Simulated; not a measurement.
# Preparing AlN (P6_3mc) as a host crystal, part 3 of 3

Before any defect goes in: AlN (P6_3mc) at rest, and how it screens a charge.

Plane-wave PAW DFT, LDA; relaxation of the host's cell and atoms (the session's first sound run).

So far. Step 3 (Dielectric tensors of the host): The principal values of the electronic dielectric tensor are 4.45, 4.45 and 4.68. The principal values of the static dielectric tensor are 7.99, 7.99 and 9.48.

### Step 7. Defect free supercell relaxed from displaced atoms

This step: plane-wave PAW DFT, LDA; relaxation of the defect-free supercell from random displacements, a test of the host's stability.

Input file pristine.rattled/input.yaml:

```yaml
crystal:
  lattice:
    - [9.2662259246, 5.3498580319, 0.0]
    - [-9.2662259246, 5.3498580319, 0.0]
    - [0.0, 0.0, 9.8868787639]
  atoms:
    - { symbol: Al, position: [0.0, 0.1666666666, 0.2500100846] }
    - { symbol: Al, position: [0.1666666666, 0.0, 0.2500100846] }
    - { symbol: Al, position: [0.3333333334, 0.3333333333, 0.2500100846] }
    - { symbol: Al, position: [0.0, 0.3333333334, 0.5000080336] }
    - { symbol: Al, position: [0.1666666666, 0.1666666667, 0.5000080336] }
    - { symbol: Al, position: [0.3333333334, 0.0, 0.5000080336] }
    - { symbol: "N", position: [0.0, 0.3333333334, 0.1909861174] }
    - { symbol: "N", position: [0.1666666666, 0.1666666667, 0.1909861174] }
    - { symbol: "N", position: [0.3333333334, 0.0, 0.1909861174] }
    - { symbol: "N", position: [0.0, 0.1666666666, 0.4409857644] }
    - { symbol: "N", position: [0.1666666666, 0.0, 0.4409857644] }
    - { symbol: "N", position: [0.3333333334, 0.3333333333, 0.4409857644] }
    - { symbol: Al, position: [0.0, 0.1666666666, 0.7500100846] }
    - { symbol: Al, position: [0.1666666666, 0.0, 0.7500100846] }
    - { symbol: Al, position: [0.3333333334, 0.3333333333, 0.7500100846] }
    - { symbol: Al, position: [0.0, 0.3333333334, 1.0000080335] }
    - { symbol: Al, position: [0.1666666666, 0.1666666667, 1.0000080335] }
    - { symbol: Al, position: [0.3333333334, 0.0, 1.0000080335] }
    - { symbol: "N", position: [0.0, 0.3333333334, 0.6909861175] }
    - { symbol: "N", position: [0.1666666666, 0.1666666667, 0.6909861175] }
    - { symbol: "N", position: [0.3333333334, 0.0, 0.6909861175] }
    - { symbol: "N", position: [0.0, 0.1666666666, 0.9409857644] }
    - { symbol: "N", position: [0.1666666666, 0.0, 0.9409857644] }
    - { symbol: "N", position: [0.3333333334, 0.3333333333, 0.9409857644] }
    - { symbol: Al, position: [0.0, 0.6666666666, 0.2500100846] }
    - { symbol: Al, position: [0.1666666666, 0.5, 0.2500100846] }
    - { symbol: Al, position: [0.3333333334, 0.8333333333, 0.2500100846] }
    - { symbol: Al, position: [0.0, 0.8333333333, 0.5000080336] }
    - { symbol: Al, position: [0.1666666666, 0.6666666667, 0.5000080336] }
    - { symbol: Al, position: [0.3333333334, 0.5, 0.5000080336] }
    - { symbol: "N", position: [0.0, 0.8333333333, 0.1909861174] }
    - { symbol: "N", position: [0.1666666666, 0.6666666667, 0.1909861174] }
    - { symbol: "N", position: [0.3333333334, 0.5, 0.1909861174] }
    - { symbol: "N", position: [0.0, 0.6666666666, 0.4409857644] }
    - { symbol: "N", position: [0.1666666666, 0.5, 0.4409857644] }
    - { symbol: "N", position: [0.3333333334, 0.8333333333, 0.4409857644] }
    - { symbol: Al, position: [0.0, 0.6666666666, 0.7500100846] }
    - { symbol: Al, position: [0.1666666666, 0.5, 0.7500100846] }
    - { symbol: Al, position: [0.3333333334, 0.8333333333, 0.7500100846] }
    - { symbol: Al, position: [0.0, 0.8333333333, 1.0000080335] }
    - { symbol: Al, position: [0.1666666666, 0.6666666667, 1.0000080335] }
    - { symbol: Al, position: [0.3333333334, 0.5, 1.0000080335] }
    - { symbol: "N", position: [0.0, 0.8333333333, 0.6909861175] }
    - { symbol: "N", position: [0.1666666666, 0.6666666667, 0.6909861175] }
    - { symbol: "N", position: [0.3333333334, 0.5, 0.6909861175] }
    - { symbol: "N", position: [0.0, 0.6666666666, 0.9409857644] }
    - { symbol: "N", position: [0.1666666666, 0.5, 0.9409857644] }
    - { symbol: "N", position: [0.3333333334, 0.8333333333, 0.9409857644] }
    - { symbol: Al, position: [0.5, 0.1666666666, 0.2500100846] }
    - { symbol: Al, position: [0.6666666666, 0.0, 0.2500100846] }
    - { symbol: Al, position: [0.8333333333, 0.3333333333, 0.2500100846] }
    - { symbol: Al, position: [0.5, 0.3333333334, 0.5000080336] }
    - { symbol: Al, position: [0.6666666666, 0.1666666667, 0.5000080336] }
    - { symbol: Al, position: [0.8333333333, 0.0, 0.5000080336] }
    - { symbol: "N", position: [0.5, 0.3333333334, 0.1909861174] }
    - { symbol: "N", position: [0.6666666666, 0.1666666667, 0.1909861174] }
    - { symbol: "N", position: [0.8333333333, 0.0, 0.1909861174] }
    - { symbol: "N", position: [0.5, 0.1666666666, 0.4409857644] }
    - { symbol: "N", position: [0.6666666666, 0.0, 0.4409857644] }
    - { symbol: "N", position: [0.8333333333, 0.3333333333, 0.4409857644] }
    - { symbol: Al, position: [0.5, 0.1666666666, 0.7500100846] }
    - { symbol: Al, position: [0.6666666666, 0.0, 0.7500100846] }
    - { symbol: Al, position: [0.8333333333, 0.3333333333, 0.7500100846] }
    - { symbol: Al, position: [0.5, 0.3333333334, 1.0000080335] }
    - { symbol: Al, position: [0.6666666666, 0.1666666667, 1.0000080335] }
    - { symbol: Al, position: [0.8333333333, 0.0, 1.0000080335] }
    - { symbol: "N", position: [0.5, 0.3333333334, 0.6909861175] }
    - { symbol: "N", position: [0.6666666666, 0.1666666667, 0.6909861175] }
    - { symbol: "N", position: [0.8333333333, 0.0, 0.6909861175] }
    - { symbol: "N", position: [0.5, 0.1666666666, 0.9409857644] }
    - { symbol: "N", position: [0.6666666666, 0.0, 0.9409857644] }
    - { symbol: "N", position: [0.8333333333, 0.3333333333, 0.9409857644] }
    - { symbol: Al, position: [0.5, 0.6666666666, 0.2500100846] }
    - { symbol: Al, position: [0.6666666666, 0.5, 0.2500100846] }
    - { symbol: Al, position: [0.8333333333, 0.8333333333, 0.2500100846] }
    - { symbol: Al, position: [0.5, 0.8333333333, 0.5000080336] }
    - { symbol: Al, position: [0.6666666666, 0.6666666667, 0.5000080336] }
    - { symbol: Al, position: [0.8333333333, 0.5, 0.5000080336] }
    - { symbol: "N", position: [0.5, 0.8333333333, 0.1909861174] }
    - { symbol: "N", position: [0.6666666666, 0.6666666667, 0.1909861174] }
    - { symbol: "N", position: [0.8333333333, 0.5, 0.1909861174] }
    - { symbol: "N", position: [0.5, 0.6666666666, 0.4409857644] }
    - { symbol: "N", position: [0.6666666666, 0.5, 0.4409857644] }
    - { symbol: "N", position: [0.8333333333, 0.8333333333, 0.4409857644] }
    - { symbol: Al, position: [0.5, 0.6666666666, 0.7500100846] }
    - { symbol: Al, position: [0.6666666666, 0.5, 0.7500100846] }
    - { symbol: Al, position: [0.8333333333, 0.8333333333, 0.7500100846] }
    - { symbol: Al, position: [0.5, 0.8333333333, 1.0000080335] }
    - { symbol: Al, position: [0.6666666666, 0.6666666667, 1.0000080335] }
    - { symbol: Al, position: [0.8333333333, 0.5, 1.0000080335] }
    - { symbol: "N", position: [0.5, 0.8333333333, 0.6909861175] }
    - { symbol: "N", position: [0.6666666666, 0.6666666667, 0.6909861175] }
    - { symbol: "N", position: [0.8333333333, 0.5, 0.6909861175] }
    - { symbol: "N", position: [0.5, 0.6666666666, 0.9409857644] }
    - { symbol: "N", position: [0.6666666666, 0.5, 0.9409857644] }
    - { symbol: "N", position: [0.8333333333, 0.8333333333, 0.9409857644] }
basis:
  ecutwfc: 420
  xc_grid: 2
hamiltonian:
  xc: lda
kpoints:
  mp_grid: { grid: [1, 1, 1] }
scf:
  occupations: { method: fermi_dirac, width: 0.01 }
  max_iter: 80
output:
  forces: true
relax:
  f_tol: 0.01
  max_steps: 120
  random_displacement: { amplitude: 0.08, seed: 5036 }
checkpoint:
  write: "../pristine.rattled.run"
  compress: false
  write_wavefunctions: false
  write_every: 100000
```

Started as:

```sh
$ dft run input.yaml --threads 4 --pin off --max-ram 9420MiB --backend cpu --events-out ev --progress --plain --runs-dir out
```

Numbers of over 12 decimals in the logs are rounded to 6 here.

Output:

```text
[...]
Crystal: 96 atoms, lattice volume = 980.244 Å³
Basis set: ecut = 420 eV, 19239 PW (Γ), exchange–correlation on 144×144×144 points (8 copies of the dense FFT grid, shifted against one another)
Bands: 288, of which v1, the nominal top of the filled ones, is band 192 counted from 1 (191 counted from 0)
Symmetry: 1 space group operations
k-points: 1
[...]
SCF iter   1: F=—  HF=-42706.595203 eV  |F-HF|=—  |Δ(HF+E_count)|=         —  Δρ=8.98e-3  dr2=8.99e-1  ethr=1.77e-3  ⟨swp⟩=6.0  Hψ=1326  notcnv=0  defer=41
[...]
SCF iter   6: F=-42706.296574 eV  HF=-42706.296575 eV  |F-HF|=6.91e-7  |Δ(HF+E_count)|=   1.39e-5  Δρ=1.38e-5  dr2=1.19e-6  ethr=6.51e-10  ⟨swp⟩=2.0  Hψ=836  notcnv=0
SCF 1 converged in 6 iterations: F = -42706.296574 eV  dr2 = 1.19e-6
[...]
relax step   1: F+E_penalty+E_count = -42706.29657419 eV  Δ(F+E_penalty+E_count) = +0.000e0 eV  max|allowed force component| = 2.949e0 eV/Å  Δτ_max = 0.0000 Å  (6 SCF iters, dr2 threshold 2.50e-6 eV, accepted)
[...]
relax step   2: F+E_penalty+E_count = -42710.63304361 eV  Δ(F+E_penalty+E_count) = -4.336e0 eV  max|allowed force component| = 1.608e0 eV/Å  Δτ_max = 0.0785 Å  (6 SCF iters, dr2 threshold 1.00e-4 eV, accepted)
relax step   3: F+E_penalty+E_count = -42712.71560751 eV  Δ(F+E_penalty+E_count) = -2.083e0 eV  max|allowed force component| = 2.386e-2 eV/Å  Δτ_max = 0.0736 Å  (6 SCF iters, dr2 threshold 1.00e-4 eV, accepted)
relax step   4: F+E_penalty+E_count = -42712.71561115 eV  Δ(F+E_penalty+E_count) = -3.640e-6 eV  max|allowed force component| = 2.399e-2 eV/Å  Δτ_max = 0.0000 Å  (4 SCF iters, accepted)
SCF iter   1: F=—  HF=-42712.715026 eV  |F-HF|=—  |Δ(HF+E_count)|=         —  Δρ=1.42e-4  dr2=2.19e-4  ethr=1.24e-6  ⟨swp⟩=2.0  Hψ=532  notcnv=0  defer=87
[...]
SCF iter   5: F=-42712.715984 eV  HF=-42712.715984 eV  |F-HF|=1.47e-8  |Δ(HF+E_count)|=   5.03e-8  Δρ=1.43e-6  dr2=2.09e-8  ethr=2.60e-11  ⟨swp⟩=3.0  Hψ=676  notcnv=0
SCF 5 converged in 5 iterations: F = -42712.715984 eV  dr2 = 2.09e-8
relax step   5: F+E_penalty+E_count = -42712.71598398 eV  Δ(F+E_penalty+E_count) = -3.728e-4 eV  max|allowed force component| = 3.257e-4 eV/Å  Δτ_max = 0.0018 Å  (5 SCF iters, accepted)
SCF converged after 5 iterations
Free energy (F): -42712.715984 eV
[...]
Internal energy: -42712.715984 eV  (E = F + TS)
E sigma→0 (E₀):  -42712.715984 eV
Fermi energy:    9.314966 eV
[...]
--- Forces (eV/Å), atoms counted from 1 ---
  atom   1  Al     0.00003574     0.00009314     0.00030233
  atom   2  Al    -0.00011063     0.00006319    -0.00028530
  atom   3  Al     0.00002368    -0.00002555    -0.00002854
  atom   4  Al     0.00020817     0.00012822    -0.00004983
  atom   5  Al    -0.00010074     0.00011029     0.00024394
  atom   6  Al     0.00008624     0.00013172    -0.00026121
  atom   7  N      0.00004386     0.00013223    -0.00013524
  atom   8  N     -0.00009840    -0.00009449    -0.00010557
  atom   9  N     -0.00002164     0.00000040     0.00017970
  atom  10  N     -0.00006150     0.00001111    -0.00003862
  atom  11  N      0.00009837    -0.00002587     0.00011926
  atom  12  N      0.00001895     0.00001820    -0.00001691
  atom  13  Al    -0.00008103    -0.00015945    -0.00001571
  atom  14  Al     0.00015319     0.00001613    -0.00001787
  atom  15  Al     0.00005315     0.00002591     0.00013094
  atom  16  Al    -0.00005172    -0.00004363     0.00027730
  atom  17  Al     0.00016869    -0.00004596     0.00000570
  atom  18  Al     0.00005247    -0.00008311    -0.00009248
  atom  19  N      0.00004101    -0.00004832     0.00011412
  atom  20  N     -0.00002981     0.00004831    -0.00000863
  atom  21  N     -0.00005364     0.00006809    -0.00001403
  atom  22  N     -0.00010911     0.00000008    -0.00008476
  atom  23  N     -0.00009569    -0.00008361    -0.00013550
  atom  24  N      0.00005044    -0.00000077    -0.00005014
  atom  25  Al    -0.00007286     0.00009260    -0.00004153
  atom  26  Al     0.00004629     0.00017707     0.00027498
  atom  27  Al     0.00005651    -0.00005494    -0.00009766
  atom  28  Al    -0.00000153    -0.00005574    -0.00023547
  atom  29  Al     0.00017138    -0.00013870     0.00000208
  atom  30  Al    -0.00002132     0.00002504    -0.00011360
  atom  31  N     -0.00001327     0.00000427    -0.00001810
  atom  32  N     -0.00008805     0.00000219    -0.00005925
  atom  33  N     -0.00007265     0.00012294    -0.00003831
  atom  34  N     -0.00000074     0.00004052     0.00000569
  atom  35  N     -0.00018812     0.00011258     0.00006246
  atom  36  N     -0.00007662    -0.00008979     0.00010872
  atom  37  Al     0.00000489     0.00000392    -0.00006046
  atom  38  Al    -0.00006281     0.00006508    -0.00013590
  atom  39  Al    -0.00007082    -0.00001248    -0.00001351
  atom  40  Al     0.00016717     0.00015914    -0.00001574
[...]
atom  85  Al     0.00006915     0.00002376    -0.00009308
  atom  86  Al    -0.00006909     0.00000593     0.00010561
  atom  87  Al    -0.00014816     0.00001797    -0.00000193
  atom  88  Al     0.00001333    -0.00011565    -0.00004208
  atom  89  Al    -0.00002090    -0.00018955    -0.00006338
  atom  90  Al     0.00011592    -0.00000103     0.00017504
  atom  91  N      0.00007199    -0.00000580     0.00006012
  atom  92  N      0.00006430     0.00007742     0.00016906
  atom  93  N     -0.00003267    -0.00013890    -0.00014136
  atom  94  N      0.00016941    -0.00007438     0.00004869
  atom  95  N      0.00011428    -0.00000823    -0.00011441
  atom  96  N      0.00005026     0.00014703    -0.00012625
  max |Σ_I F_I| component: 2.76e-5 eV/Å
--- Relaxed structure (5 steps of the walk, 5 accepted, 0 SCFs on fresh bases) ---
  F+E_penalty+E_count = -42712.71598398 eV   max|allowed force component| = 3.257e-4 eV/Å
  atoms:
    - { symbol: Al, position: [8.677570133344692e-5, 0.166477, 0.249404] }
    - { symbol: Al, position: [0.166754, -0.000191, 0.249409] }
    - { symbol: Al, position: [0.333422, 0.333145, 0.249408] }
    - { symbol: Al, position: [8.587524638539734e-5, 0.333144, 0.499405] }
    - { symbol: Al, position: [0.166753, 0.166477, 0.499404] }
    - { symbol: Al, position: [0.333420, -0.000189, 0.499410] }
    - { symbol: N, position: [8.514339625548262e-5, 0.333142, 0.190473] }
    - { symbol: N, position: [0.166756, 0.166478, 0.190477] }
    - { symbol: N, position: [0.333420, -0.000190, 0.190474] }
    - { symbol: N, position: [8.64071926321569e-5, 0.166477, 0.440474] }
    - { symbol: N, position: [0.166753, -0.000190, 0.440476] }
    - { symbol: N, position: [0.333421, 0.333145, 0.440476] }
    - { symbol: Al, position: [8.994487827275466e-5, 0.166479, 0.749406] }
    - { symbol: Al, position: [0.166754, -0.000187, 0.749409] }
    - { symbol: Al, position: [0.333422, 0.333146, 0.749404] }
    - { symbol: Al, position: [8.673231111247515e-5, 0.333145, 0.999404] }
    - { symbol: Al, position: [0.166756, 0.166480, 0.999408] }
    - { symbol: Al, position: [0.333421, -0.000187, 0.999407] }
    - { symbol: N, position: [8.826095810590684e-5, 0.333145, 0.690474] }
    - { symbol: N, position: [0.166755, 0.166479, 0.690474] }
    - { symbol: N, position: [0.333421, -0.000188, 0.690477] }
    - { symbol: N, position: [8.920914272458891e-5, 0.166479, 0.940475] }
    - { symbol: N, position: [0.166754, -0.000187, 0.940477] }
    - { symbol: N, position: [0.333422, 0.333146, 0.940474] }
    - { symbol: Al, position: [8.738694256771318e-5, 0.666477, 0.249408] }
    - { symbol: Al, position: [0.166752, 0.499808, 0.249404] }
    - { symbol: Al, position: [0.333422, 0.833145, 0.249408] }
    - { symbol: Al, position: [8.712286570577987e-5, 0.833145, 0.499410] }
    - { symbol: Al, position: [0.166755, 0.666479, 0.499405] }
    - { symbol: Al, position: [0.333420, 0.499811, 0.499407] }
    - { symbol: N, position: [8.729134648283177e-5, 0.833144, 0.190477] }
    - { symbol: N, position: [0.166755, 0.666478, 0.190477] }
    - { symbol: N, position: [0.333420, 0.499809, 0.190473] }
    - { symbol: N, position: [8.78575234337653e-5, 0.666479, 0.440476] }
    - { symbol: N, position: [0.166753, 0.499810, 0.440473] }
    - { symbol: N, position: [0.333422, 0.833146, 0.440475] }
    - { symbol: Al, position: [9.041693643113691e-5, 0.666480, 0.749409] }
    - { symbol: Al, position: [0.166754, 0.499812, 0.749407] }
    - { symbol: Al, position: [0.333422, 0.833146, 0.749407] }
    - { symbol: Al, position: [8.653655879947708e-5, 0.833145, 0.999408] }
    - { symbol: Al, position: [0.166756, 0.666480, 0.999410] }
    - { symbol: Al, position: [0.333421, 0.499813, 0.999404] }
    - { symbol: N, position: [8.851741666920931e-5, 0.833145, 0.690478] }
    - { symbol: N, position: [0.166756, 0.666479, 0.690474] }
    - { symbol: N, position: [0.333421, 0.499813, 0.690476] }
    - { symbol: N, position: [9.033587338186377e-5, 0.666480, 0.940477] }
    - { symbol: N, position: [0.166754, 0.499813, 0.940476] }
    - { symbol: N, position: [0.333422, 0.833147, 0.940475] }
    - { symbol: Al, position: [0.500085, 0.166476, 0.249404] }
    - { symbol: Al, position: [0.666755, -0.000190, 0.249407] }
    - { symbol: Al, position: [0.833420, 0.333144, 0.249405] }
    - { symbol: Al, position: [0.500089, 0.333145, 0.499406] }
    - { symbol: Al, position: [0.666753, 0.166478, 0.499404] }
    - { symbol: Al, position: [0.833420, -0.000188, 0.499409] }
    - { symbol: N, position: [0.500089, 0.333145, 0.190476] }
    - { symbol: N, position: [0.666754, 0.166477, 0.190474] }
    - { symbol: N, position: [0.833422, -0.000190, 0.190475] }
    - { symbol: N, position: [0.500086, 0.166477, 0.440472] }
    - { symbol: N, position: [0.666755, -0.000189, 0.440475] }
    - { symbol: N, position: [0.833420, 0.333145, 0.440474] }
    - { symbol: Al, position: [0.500088, 0.166480, 0.749408] }
    - { symbol: Al, position: [0.666754, -0.000187, 0.749406] }
    - { symbol: Al, position: [0.833421, 0.333144, 0.749403] }
    - { symbol: Al, position: [0.500089, 0.333148, 0.999407] }
    - { symbol: Al, position: [0.666754, 0.166479, 0.999407] }
    - { symbol: Al, position: [0.833422, -0.000188, 0.999405] }
    - { symbol: N, position: [0.500090, 0.333146, 0.690474] }
    - { symbol: N, position: [0.666754, 0.166479, 0.690472] }
    - { symbol: N, position: [0.833422, -0.000188, 0.690476] }
    - { symbol: N, position: [0.500087, 0.166480, 0.940476] }
    - { symbol: N, position: [0.666755, -0.000187, 0.940475] }
    - { symbol: N, position: [0.833420, 0.333145, 0.940473] }
    - { symbol: Al, position: [0.500086, 0.666476, 0.249406] }
    - { symbol: Al, position: [0.666756, 0.499811, 0.249407] }
    - { symbol: Al, position: [0.833422, 0.833144, 0.249409] }
    - { symbol: Al, position: [0.500087, 0.833144, 0.499407] }
    - { symbol: Al, position: [0.666752, 0.666477, 0.499406] }
    - { symbol: Al, position: [0.833422, 0.499813, 0.499408] }
    - { symbol: N, position: [0.500087, 0.833144, 0.190474] }
    - { symbol: N, position: [0.666755, 0.666477, 0.190477] }
    - { symbol: N, position: [0.833422, 0.499811, 0.190474] }
    - { symbol: N, position: [0.500086, 0.666477, 0.440474] }
    - { symbol: N, position: [0.666756, 0.499812, 0.440475] }
    - { symbol: N, position: [0.833420, 0.833145, 0.440478] }
    - { symbol: Al, position: [0.500088, 0.666480, 0.749408] }
    - { symbol: Al, position: [0.666756, 0.499813, 0.749406] }
    - { symbol: Al, position: [0.833420, 0.833144, 0.749407] }
    - { symbol: Al, position: [0.500089, 0.833147, 0.999407] }
    - { symbol: Al, position: [0.666755, 0.666480, 0.999409] }
    - { symbol: Al, position: [0.833421, 0.499813, 0.999404] }
    - { symbol: N, position: [0.500088, 0.833146, 0.690475] }
    - { symbol: N, position: [0.666753, 0.666478, 0.690474] }
    - { symbol: N, position: [0.833424, 0.499814, 0.690477] }
    - { symbol: N, position: [0.500088, 0.666481, 0.940475] }
    - { symbol: N, position: [0.666755, 0.499814, 0.940475] }
    - { symbol: N, position: [0.833420, 0.833144, 0.940476] }
```

Elapsed: 25 s, on 4 threads of Arm Neoverse V1, shared host; peak memory 1 GiB; 95 s of CPU time.

The steps of the relaxation:

| step | energy less that of the first step (eV) | largest force component (eV/Å) |
| --- | --- | --- |
| 1 | 0.0000 | 2.9491 |
| 2 | -4.3365 | 1.6080 |
| 3 | -6.4190 | 0.0239 |
| 4 | -6.4190 | 0.0240 |
| 5 | -6.4194 | 0.0003 |

The relaxation ends 67 meV an atom lower than the displaced start, with a largest force component of 3.3e-4 eV/Å.

### Step 8. Outcome

| Item | Value |
| --- | --- |
| primitive cell vectors, lengths | 3.089, 3.089, 4.943 Å |
| electronic dielectric constant | principal values (4.45, 4.45, 4.68) |
| static dielectric constant | principal values (7.99, 7.99, 9.48) |
| gap on the k-mesh of the response run (PBEsol) | 4.31 eV |
| supercell relaxed in its symmetry less the displaced and relaxed one | 0.000 eV |
| energy an atom at the zone centre alone less that on the dense mesh | 0.004 eV |

What this shows: Step 7: The energy fell by 6.419 eV from the randomly displaced start; the atoms end within 0.005 Å of the sites as typed, once the mean shift is taken out. The displaced cell ends within 0.01 eV of the symmetric one relaxed in its symmetry, so no lower structure shows in this supercell. The k-mesh can miss the band edges, so this gap is an upper bound at this level. All at zero temperature.

[Logs are printed without paths, hosts, clocks, repeated set-up lines and the standing remarks that a program may print on its own settings, such as how far it seeks lower states.]

[Hosts, paths, dates, database ids (printed as entryN), source tags and the programs' standing remarks are cut or masked in the printed files.]

[Runs of the host that timed out are not shown.]

[For some hosts the program warned that the k-mesh of the response run may be too coarse for force constants and the static dielectric constant; such warnings are not always shown.]
